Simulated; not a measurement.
Entries from a set of simulations; values are calculated unless marked as measured.

**Phonon-limited resistivity of SmMn2Ge2 (I4/mmm)**

The structure is tetragonal, space group I4/mmm (No. 139). The conventional cell has a = 3.921 Å, b = 3.921 Å, c = 10.719 Å, α = 90.00°, β = 90.00°, γ = 90.00°. Sm has 8 Ge at 3.06 Å and 8 Mn at 3.32 Å nearest. Nearest to Mn lie 4 Ge at 2.40 Å and 4 Mn at 2.77 Å and 4 Sm at 3.32 Å. Ge has 4 Mn at 2.40 Å and 1 Ge at 2.60 Å and 4 Sm at 3.06 Å nearest. Farther neighbours are not listed.

```xyz
5
Lattice="-1.9603 1.9603 5.3596 1.9603 -1.9603 5.3596 1.9603 1.9603 -5.3596" Properties=species:S:1:pos:R:3 pbc="T T T"
Sm    0.0000    0.0000    0.0000
Mn    0.0000    1.9603    2.6798
Mn    1.9603    0.0000    2.6798
Ge    0.0000    0.0000    6.6621
Ge    0.0000    0.0000    4.0572
```

| Quantity | Value |
| --- | --- |
| method | DFT PBEsol, scalar-relativistic, plane waves, PAW, the trivalent lanthanide norm-conserving with 4f in the core; PAW set nc+soft_1 |
| program | unnamed code |
| settings of one run | cutoff 680.285 eV, 6×6×6 k-mesh, Gaussian occupations, smearing width 0.15 eV, collinear spin, 12×12×12 scattering mesh, electron occupations off, 2×2×2 q-mesh, PAW set nc+soft 1, starting moments 0 2.14 2.14 0 0 μB |
| cost | 6 runs, 85 min in all on 8 threads of Arm Neoverse V2, shared host (the runs of this entry) |
| notes | The run is spin-polarised, with a total moment of 3.73 μB a cell (absolute 4.50). The program’s warnings: mixed PAW set and phonon interpolation lacks quadrupole term. By the run’s own test, which takes the component that moves most, the resistivity at 300 K moves by 5 % between its two finest scattering meshes, so it is not converged. In the run quoted no mode is imaginary at the wavevectors of the 2×2×2 mesh; wavevectors off that mesh are interpolated. Only scattering by harmonic phonons counts; impurities, grain boundaries, magnons and spin disorder and thermal expansion are left out. The magnetic order is the one started from and need not be the ground state. |
| run | PBEsol, q 2×2×2, k 6×6×6, scattering 12×12×12 |
| coupling constant λ | spin up: 0.257; spin down: 0.323 |
| log mean phonon energy ħω_log | spin up: 16.4 meV; spin down: 18.4 meV |
| states at the Fermi level | spin up: 1.07 states/eV/spin/cell; spin down: 1.84 states/eV/spin/cell |
| resistivity at 300 K | 36.3, 36.3, 15.4 μΩ cm (xx, yy, zz) |
| Drude plasma energy | spin up: 2.11, 2.11, 3.92 eV (xx, yy, zz); spin down: 2.19, 2.19, 2.21 eV (xx, yy, zz) |
| resistivity times mean free path | 19.5, 19.5, 10.7 × 10⁻¹⁶ Ω m² (xx, yy, zz) |
| Hall coefficient at 300 K | 37, 37, 54 (field along x, y, z) × 10⁻¹¹ m³/C |
| change between its two finest scattering meshes | λ 3 %, resistivity at 300 K 5 % |
| time of that run | 15 min |

On the last rung that gave a resistivity at the base settings (q 2×2×2, k 6×6×6, scattering 12×12×12), SmMn2Ge2 (I4/mmm) has λ = 0.30 and a phonon-limited resistivity of 29.3 μΩ cm at 300 K. The Sommerfeld coefficient follows from γ = (π²/3) k_B² N(E_F)(1 + λ) with both spins counted, 8.92 with the factor and 6.87 without (mJ/(mol K²), run with q 2×2×2, k 6×6×6, scattering 12×12×12).

[Logs are printed without paths, hosts, clocks, repeated set-up lines and the standing remarks that a program may print on its own settings, such as how far it seeks lower states.]

[Hosts, paths, dates, database ids (printed as entryN), source tags and the programs' standing remarks are cut or masked in the printed files.]
